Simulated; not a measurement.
# Charge state +1 of V_O in SiO2 (P4_2/mnm), part 2 of 2

Wanted: the geometry of V_O at charge +1 in SiO2 (P4_2/mnm), and the states that it brings. We take a cell of 96 host atoms with 1 O taken out.

Plane-wave PAW DFT, r2SCAN; relaxation and single points of a defect supercell at fixed charge in a uniform background.

So far: Starting point; Relaxation, r2SCAN.

**3. Single point**

Level of this step: plane-wave PAW DFT, r2SCAN; single point of a charged defect supercell on the structure relaxed with r2SCAN; PAW set soft_1.

The relaxed structure is kept and the sampling changed to a 2×2×2 shifted mesh. This run also reports how far each state near the gap is spread, and the spin density at the nuclei.

The sampling is now a 2×2×2 shifted mesh.

Input file qp1_M1.point/input.yaml:

```yaml
crystal:
  checkpoint: "../qp1_M1.relax.run"
  host: checkpoint
total_charge: 1
basis:
  ecutwfc: 500
  xc_grid: 2
hamiltonian:
  xc: r2scan
  pseudopotentials: { kind: paw, paw: { folder: soft_1 } }
kpoints:
  mp_grid: { grid: [2, 2, 2], shift: [0.5, 0.5, 0.5] }
magnetization:
  spin_polarized: true
  initial_magnetization: 1
  spin_locking: { lock_magnetization: hard }
scf:
  occupations: { method: fermi_dirac, width: 0.01 }
  max_iter: 60
output:
  forces: true
  eigenvalues: true
  charged_corrections:
    epsilon: [3.41, 3.41, 3.58]
    static_epsilon: [11.6, 11.6, 9.01]
    defect_position: [0.528052, 0.721948, 0.375]
  eigenstates: { localisation: true }
  populations: true
  efg: {}
  band_densities: [{ bands: [v1, v1] }, { bands: [c1, c1] }]
  write_density: true
  write_potential: true
  volumetric_format: npy
checkpoint:
  read: "../qp1_M1.relax.run"
  write: "../qp1_M1.point.run"
  compress: false
  write_wavefunctions: false
  write_every: 100000
```

On the command line:

```
dft run input.yaml --threads 8 --pin off --max-ram 22609MiB --backend cpu --events-out ev --progress --plain --runs-dir out
```

Numbers of over 12 decimals in the logs are rounded to 6 here.

Output:

```text
[...]
crystal.checkpoint: the structure is that of <dir>, a `relax` run, at its step 6: its result, under r2scan at a charge of 1 e; 95 atoms read, 0 with a starting moment; crystal.structure_sha256 for this input is
[...]
Crystal: 95 atoms, lattice volume = 747.688 Å³
Basis set: ecut = 500 eV, 18959 PW (Γ), exchange–correlation on 150×150×180 points (8 copies of the dense FFT grid, shifted against one another)
Bands: 348, of which v1, the nominal top of the filled ones, is band 253 counted from 1 (252 counted from 0)
Symmetry: 1 space group operations
[...]
k-points: 4 of 8 (time reversal used)
[...]
Stability of the state it starts from, as read at its close in the collinear treatment: not read, because the mixer in use, unlike msr1, does not test its closes by its own steps (another_mixer); its run was given moments
Starting moments: Σ|m| = 1 μB on 95 of 95 sites; this step starts from the density that it was given
[...]
SCF iter   8: F=-56388.787443 eV  HF=-56388.787443 eV  |F-HF|=1.64e-9  |Δ(HF+E_count)|=   1.24e-8  Δρ=5.81e-7 (↑5.45e-7 ↓5.81e-7)  dr2=4.13e-9  dr2_τ=9.55e-11  dr2_m=5.57e-11  M=1.000 μB ∫|m|=1.064 μB  ethr=1.37e-11  ⟨swp⟩=7.6  Hψ=14529  notcnv=0
SCF 1 converged in 8 iterations: F = -56388.787443 eV  dr2 = 4.13e-9
[...]
this state was not tested for a lower state beside it, because the mixer in use, unlike msr1, does not test its closes by its own steps (another_mixer; see scf.mixing.algorithm and scf.lower_state_search)
SCF converged after 8 iterations
Magnetization: 1.0000 μB (253.0000 up, 252.0000 down)
Absolute magnetization: 1.0674 μB (∫|ρ↑−ρ↓|, with the PAW one-centre terms)
[...]
Per-site moments (μB) at R_I (Å): [(0.000471441, 0.722232), (-6.828545543756744e-6, 0.714980), (6.097531366541566e-6, 0.725780), [... 92 left out ...]
Free energy (F): -56388.787443 eV
[...]
Internal energy: -56388.787443 eV  (E = F + TS)
E sigma→0 (E₀):  -56388.787443 eV
Fermi energy:    12.302559 (↑ 13.428654, ↓ 11.558132) eV
[...]
--- Forces (eV/Å), atoms counted from 1 ---
  atom   1  Si    -0.00710408     0.00861701    -0.00260224
  atom   2  Si     0.01184458    -0.00773686     0.00865941
  [... 25 atoms left out ...]
  atom  28  Si     0.01244032    -0.00882032    -0.00279313
  [... 1 atom left out ...]
  atom  30  O     -0.02150460    -0.00793361     0.01350132
  [... 13 atoms left out ...]
  atom  44  O      0.00723198    -0.01340341     0.00700922
  [... 8 atoms left out ...]
  atom  53  O      0.01133837    -0.00830513    -0.00606949
  [... 1 atom left out ...]
  atom  55  O      0.00480603     0.01874652    -0.01178879
  [... 18 atoms left out ...]
  atom  74  Si     0.00223878     0.00627358    -0.01531054
  [... 4 atoms left out ...]
  atom  79  O      0.02874182     0.02324606     0.00250912
  [... 2 atoms left out ...]
  atom  82  O     -0.03104357     0.03218290     0.00022599
  [... 1 atom left out ...]
  atom  84  Si    -0.00513434    -0.00065922     0.01344694
  [... 3 atoms left out ...]
  atom  88  O      0.00769155    -0.01608801    -0.00177557
  [... 7 atoms left out ...]
  max |Σ_I F_I| component: 6.42e-3 eV/Å
--- PAW observables at the nuclei: V_zz in 10²¹ V/m², potentials from the cell's mean, atoms counted from 1 ---
  [... 54 lines on atoms farther from the defect left out ...]
  atom  28  Si V_zz =    +2.833747   η = 0.2363   by run symmetry: allowed
            electrostatic potential = -1359.861467 V   contact ρ = 12844.455269 e/Å³   contact ρ_s (e/Å³): all electrons +0.173656, valence +0.171812
  [... 2 lines on atoms farther from the defect left out ...]
  atom  30  O  V_zz =    -9.955114   η = 0.1830   by run symmetry: allowed
[...]
atom  44  O  V_zz =    -9.949791   η = 0.1842   by run symmetry: allowed
[...]
atom  53  O  V_zz =    -9.950403   η = 0.1842   by run symmetry: allowed
[...]
atom  55  O  V_zz =    -9.956190   η = 0.1832   by run symmetry: allowed
[...]
atom  74  Si V_zz =    -1.591609   η = 0.0322   by run symmetry: allowed
[...]
atom  79  O  V_zz =   -11.169081   η = 0.2988   by run symmetry: allowed
[...]
atom  82  O  V_zz =   -12.729924   η = 0.2251   by run symmetry: allowed
[...]
atom  84  Si V_zz =    -1.593015   η = 0.0303   by run symmetry: allowed
[...]
atom  88  O  V_zz =   -11.169970   η = 0.3000   by run symmetry: allowed
[...]
F Makov-Payne    = n/a  (the rows are of the electrons' constant alone; dft place-levels tells what screens the charge)
[...]
--- Band table (eV; the first three rows and the last of 8) ---
[...]
[... further k-points left out ...]
--- Löwdin populations: 95 sites ---
  site symbol       q [e]    m [muB]
     0     Si      2.3329     0.0026
     1     Si      2.3295     0.0006
  [... 25 atoms left out ...]
    27     Si      2.3700     0.0765
  [... 1 atom left out ...]
    29      O      6.7183     0.0156
  [... 13 atoms left out ...]
    43      O      6.7182     0.0157
  [... 8 atoms left out ...]
    52      O      6.7182     0.0157
  [... 1 atom left out ...]
    54      O      6.7183     0.0156
  [... 18 atoms left out ...]
    73     Si      2.4860     0.2671
  [... 4 atoms left out ...]
    78      O      6.7226     0.0233
  [... 2 atoms left out ...]
    81      O      6.7133     0.0719
  [... 1 atom left out ...]
    83     Si      2.4859     0.2668
  [... 3 atoms left out ...]
    87      O      6.7226     0.0233
  [... 7 atoms left out ...]
  spilling = 0.011988 (of n_electrons = 505.000000)
--- Band densities, each state counted as filled ---
  window                                       electrons  max residual (eV)  cut levels
  bands: [v1, v1]                    1.000000 + 1.000000             4.1e-4           0
  bands: [c1, c1]                    1.000000 + 1.000000             2.7e-4           0
```

Elapsed: 3.6 min, on 8 threads of Arm Neoverse V2, shared host; peak memory 11 GiB.

Under r2SCAN at a 2×2×2 shifted mesh the largest force component on this structure is 0.04 eV/Å.

From eigenstates.tsv, first k-point; energies on the run's zero. The participation number counts the atoms that a state is spread over, of 95; bands count from 0.

| spin | band | energy (eV) | occupation | participation | largest share on | share |
| --- | --- | --- | --- | --- | --- | --- |
| down | 246 | 8.931 | 1.00 | 46.1 | O21 | 0.05 |
| down | 247 | 8.985 | 1.00 | 44.6 | O77 | 0.04 |
| down | 248 | 9.098 | 1.00 | 45.3 | O42 | 0.04 |
| down | 249 | 9.116 | 1.00 | 50.5 | O90 | 0.03 |
| down | 250 | 9.284 | 1.00 | 59.9 | O60 | 0.03 |
| down | 251 | 9.823 | 1.00 | 61.5 | O21 | 0.02 |
| down | 252 | 13.294 | 0.00 | 9.0 | Si74 | 0.21 |
| down | 253 | 16.723 | 0.00 | 12.2 | Si84 | 0.19 |
| down | 254 | 16.818 | 0.00 | 7.4 | Si28 | 0.33 |
| down | 255 | 17.084 | 0.00 | 64.5 | Si74 | 0.05 |
| down | 256 | 18.054 | 0.00 | 83.5 | Si13 | 0.02 |
| up | 247 | 8.981 | 1.00 | 42.9 | O77 | 0.05 |
| up | 248 | 9.092 | 1.00 | 45.2 | O67 | 0.04 |
| up | 249 | 9.108 | 1.00 | 50.3 | O90 | 0.04 |
| up | 250 | 9.276 | 1.00 | 59.2 | O60 | 0.03 |
| up | 251 | 9.815 | 1.00 | 61.3 | O21 | 0.02 |
| up | 252 | 11.236 | 1.00 | 8.7 | Si74 | 0.21 |
| up | 253 | 15.568 | 0.00 | 6.0 | Si74 | 0.28 |
| up | 254 | 16.238 | 0.00 | 5.5 | Si28 | 0.39 |
| up | 255 | 16.991 | 0.00 | 86.9 | Si3 | 0.02 |
| up | 256 | 18.044 | 0.00 | 84.0 | Si13 | 0.02 |
| up | 257 | 18.296 | 0.00 | 55.6 | Si4 | 0.06 |

Under r2SCAN at the first k-point of a 2×2×2 shifted mesh, the highest filled state is spin up, spread over 9 of 95 atoms, and the lowest empty one, 2.06 eV above it, is spin down, spread over 9 of 95 atoms.

Valence electrons by atom (Löwdin), nearest atoms first, with the excess over far atoms of the same element, which can also hold differences between inequivalent host sites (the log counts sites from 0):

```csv
atom,distance from the centre (Å),electrons,excess
Si84,1.83,2.486,0.152
Si74,1.84,2.486,0.152
Si28,2.00,2.370,0.036
O82,2.28,6.713,-0.017
O44,2.47,6.718,-0.012
O30,2.47,6.718,-0.012
O53,2.48,6.718,-0.012
O55,2.48,6.718,-0.012
```

The largest moments in the atoms' spheres: O82 0.06, Si74 0.04, Si84 0.04, O80 0.02, O78 0.02, O88 0.02 μB.

Isotropic hyperfine couplings from the contact spin densities (Fermi contact term with core polarisation, no dipolar part), the largest:

```
atom  isotope  distance from the centre (Å)  contact spin density (e/Å³)  A (MHz)
Si74     29Si                          1.84                         1.84   -242.9
Si84     29Si                          1.83                         1.84   -242.5
 O82      17O                          2.28                         1.09    -97.7
Si52     29Si                          4.13                        0.301    -39.6
 O78      17O                          2.50                        0.319    -28.6
 O79      17O                          2.49                        0.319    -28.6
 O80      17O                          2.49                        0.318    -28.5
 O88      17O                          2.49                        0.318    -28.5
Si28     29Si                          2.00                        0.174    -22.9
 O81      17O                          2.67                        0.126    -11.3
```

Spin density in the bc plane at fractional x = 0.528, through the centre, with atoms of O and Si within 0.45 Å of it.

Ten even steps from '0' (0.00 e/Å³) to '9' (0.18 e/Å³), each cell a mean:
```
0000000000000000000000000000
0000000000000000000000000000
0000000000000000000000000000
0000000000000000000000000000
0000000000000000000000000000
0000000000000000000000000000
0000000000000000000000000000
0000000000000100000000000000
0000000000000010000000000000
0000000000000011000000000000
0000000000000000000000000000
0000000000000001110000000000
0000000000000003763210000000
0000000000000002798531000000
0000000000000000267754200000
0000000000000011013454310001
0000000000000001000122221000
0000000000000000000000100000
0000000000000000000000000000
0000000000000000000000000011
0000000000000000000000000001
0000000000000000000000000000
0000000000000000000000000000
0000000000000000000000000000
```
Columns run along b (9.9 Å), rows up along c (11.8 Å). Atoms in or near the plane, at fractional coordinates: O at (0.28, 0.13), O at (0.28, 0.63), O at (0.78, 0.12), O at (0.78, 0.63), Si at (0.00, 0.00), O at (0.99, 0.16), O at (0.99, 0.35), O at (0.22, 0.38), Si at (0.00, 0.50), O at (0.00, 0.65), O at (0.00, 0.85), O at (0.22, 0.88), Si at (0.50, 0.00), O at (0.50, 0.15) and more.

Electrostatic potential energy in the bc plane at fractional x = 0.528, through the centre, with atoms of O and Si within 0.45 Å of it. With pseudopotentials it is smooth inside the atoms' cores, unlike the true potential.

Values in eV, 13 rows by 16 columns, each cell a mean:
```
-19 -14   2   5  15  15  10 -10 -19 -14   2   5  15  15  10 -11
-11   3  -2 -24 -12  12  11 -12 -10   3  -2 -24 -12  12  11 -13
-20   0  14   9   1  10  10  -2 -20   0  14   9   1  10  10  -2
  3  -2   5  13  15  15  12   3   3  -2   5  13  16  15  11   2
-22  -4  -4   0  -1  12  12 -15 -22  -5  -4   1  -1  12  12 -15
-10   4  11   9  -7  -5  -3 -10 -11   3  11  10  -6  -5   1  -9
-17  -5  12  15  15  13   0 -19 -18  -3  13  15  15  14   3 -20
-12  -9  -8 -15   5  15  12  -4 -13  -6  10  14  15  15  12  -4
-21   6  10 -10 -16   9  10 -14 -23   4  13  15  14  13  10 -17
 -5   2  12  15  14  13  10   8  -4   0  12  15  15  14  12   8
 -8  -6  -3   8  13  15  11 -12  -9  -6  -3   8  13  15  10 -15
-19   0   5   2 -14   1   9  -5 -20  -2   4   1 -15   1   9  -5
-11   7  14  14  10   5  -3 -20 -12   6  14  14   9   4  -3 -20
```
Columns run along b (9.9 Å; values clipped at the 3rd and 97th percentile), rows up along c (11.8 Å). Atoms in or near the plane, at fractional coordinates: O at (0.28, 0.13), O at (0.28, 0.63), O at (0.78, 0.12), O at (0.78, 0.63), Si at (0.00, 0.00), O at (0.99, 0.16), O at (0.99, 0.35), O at (0.22, 0.38), Si at (0.00, 0.50), O at (0.00, 0.65), O at (0.00, 0.85), O at (0.22, 0.88), Si at (0.50, 0.00), O at (0.50, 0.15) and more.

Valence density in the bc plane at fractional x = 0.528, through the centre, with atoms of O and Si within 0.45 Å of it. It is the smooth field of the valence electrons, not physical close to the nuclei.

Ten even steps from '_' (0.0 e/Å³) to '@' (6.9 e/Å³), each cell a mean:
```
________________________________________________________
______..::==::____________________..::==::______________
::______::##@@++..______::--::______::##@@++..______::--
##--______--####::______::####--______--####::______::##
**++::______......________--**++::______......________::
..::..______________________..::..______________________
____________________________________________________....
--..____________________::==--..____________________::++
%%++..____..::::..______..**%%++..____..::::..______..**
====::______..--==::______::====::______..--==::______..
__..__________..::::..________....________..::::..______
________________________________________________________
________________________________________________________
______..::==::__________________________________________
::______::##@@++..______::--::..__________________..::--
##::______--####::______::**##--..__________________--##
**==..______......________::**++::____________________--
..::..______________________..::..______________________
________________________....________________________....
--..____________________::++--..__________________..--++
%%==..____..::::..______..**%%++..____..::::..______::**
----..______..--==::______..====::______..--==::______..
______________..::::..________..__________..::::..______
________________________________________________________
```
Columns run along b (9.9 Å), rows up along c (11.8 Å). Atoms in or near the plane, at fractional coordinates: O at (0.28, 0.13), O at (0.28, 0.63), O at (0.78, 0.12), O at (0.78, 0.63), Si at (0.00, 0.00), O at (0.99, 0.16), O at (0.99, 0.35), O at (0.22, 0.38), Si at (0.00, 0.50), O at (0.00, 0.65), O at (0.00, 0.85), O at (0.22, 0.88), Si at (0.50, 0.00), O at (0.50, 0.15) and more.

From the caveats of place-levels on the r2SCAN run of this state at a 2×2×2 shifted mesh, each cut to its opening words:

- charge +1 (1 μB): flagged: stability check not made

**4. Summary of results**

- charge: +1
- total moment: 1.00 μB, locked in the input
- energy gained in the first finished relaxation of this state as set up: 4.76 eV, from the randomly displaced start
- largest displacement from the ideal sites: 0.19 Å
- atoms nearest to the centre: Si 1.83, Si 1.84, Si 2.00, O 2.28, O 2.47, O 2.47, O 2.48, O 2.48, O 2.49, O 2.49, O 2.49, O 2.50 Å
- correction by place-levels, image charge and alignment (r2SCAN): 0.06 eV
- highest filled state at the first k-point: spin up, spread over 9 of 95 atoms
- lowest empty state at the first k-point: 2.06 eV above it, spin down, spread over 9 of 95 atoms
- largest contact hyperfine coupling: -243 MHz (29Si, Si74)

What this shows: At charge +1 the cell relaxes by 4.76 eV from its start (a figure that depends in part on that start) in its first finished relaxation; after the last one (r2SCAN) atoms stand up to 0.19 Å from the ideal sites; at the first k-point the highest filled state is spread over 9 of 95 atoms and the lowest empty one lies 2.06 eV above it. place-levels (r2SCAN) holds charge +1 at 1 μB, and puts (+2/+1) at 1.78 eV and (+1/0) at 2.03 eV above the valence top, with a gap of 6.53 eV. The energy fell by 4.762 eV from the randomly displaced start; against the sites as typed, Si28 ends farthest off, by 0.19 Å, once the mean shift is taken out. Against a neutral run at the same places, place-levels reads the difference in charge as narrow (0.80 Å where it is widest against the cell, wide from 1.37 Å); the carrier so read can be that of either run. What this leaves open: r2SCAN makes the gap too small and tends to spread out bound carriers.

[Logs are printed without paths, hosts, clocks, repeated set-up lines and the standing remarks that a program may print on its own settings, such as how far it seeks lower states.]

[Hosts, paths, dates, database ids (printed as entryN), source tags and the programs' standing remarks are cut or masked in the printed files.]

[A defect's name tells the site on which it was built; relaxed atoms can leave that site.]

[For some hosts the program warned that the k-mesh of the response run may be too coarse for force constants and the static dielectric constant; such warnings are not shown here.]
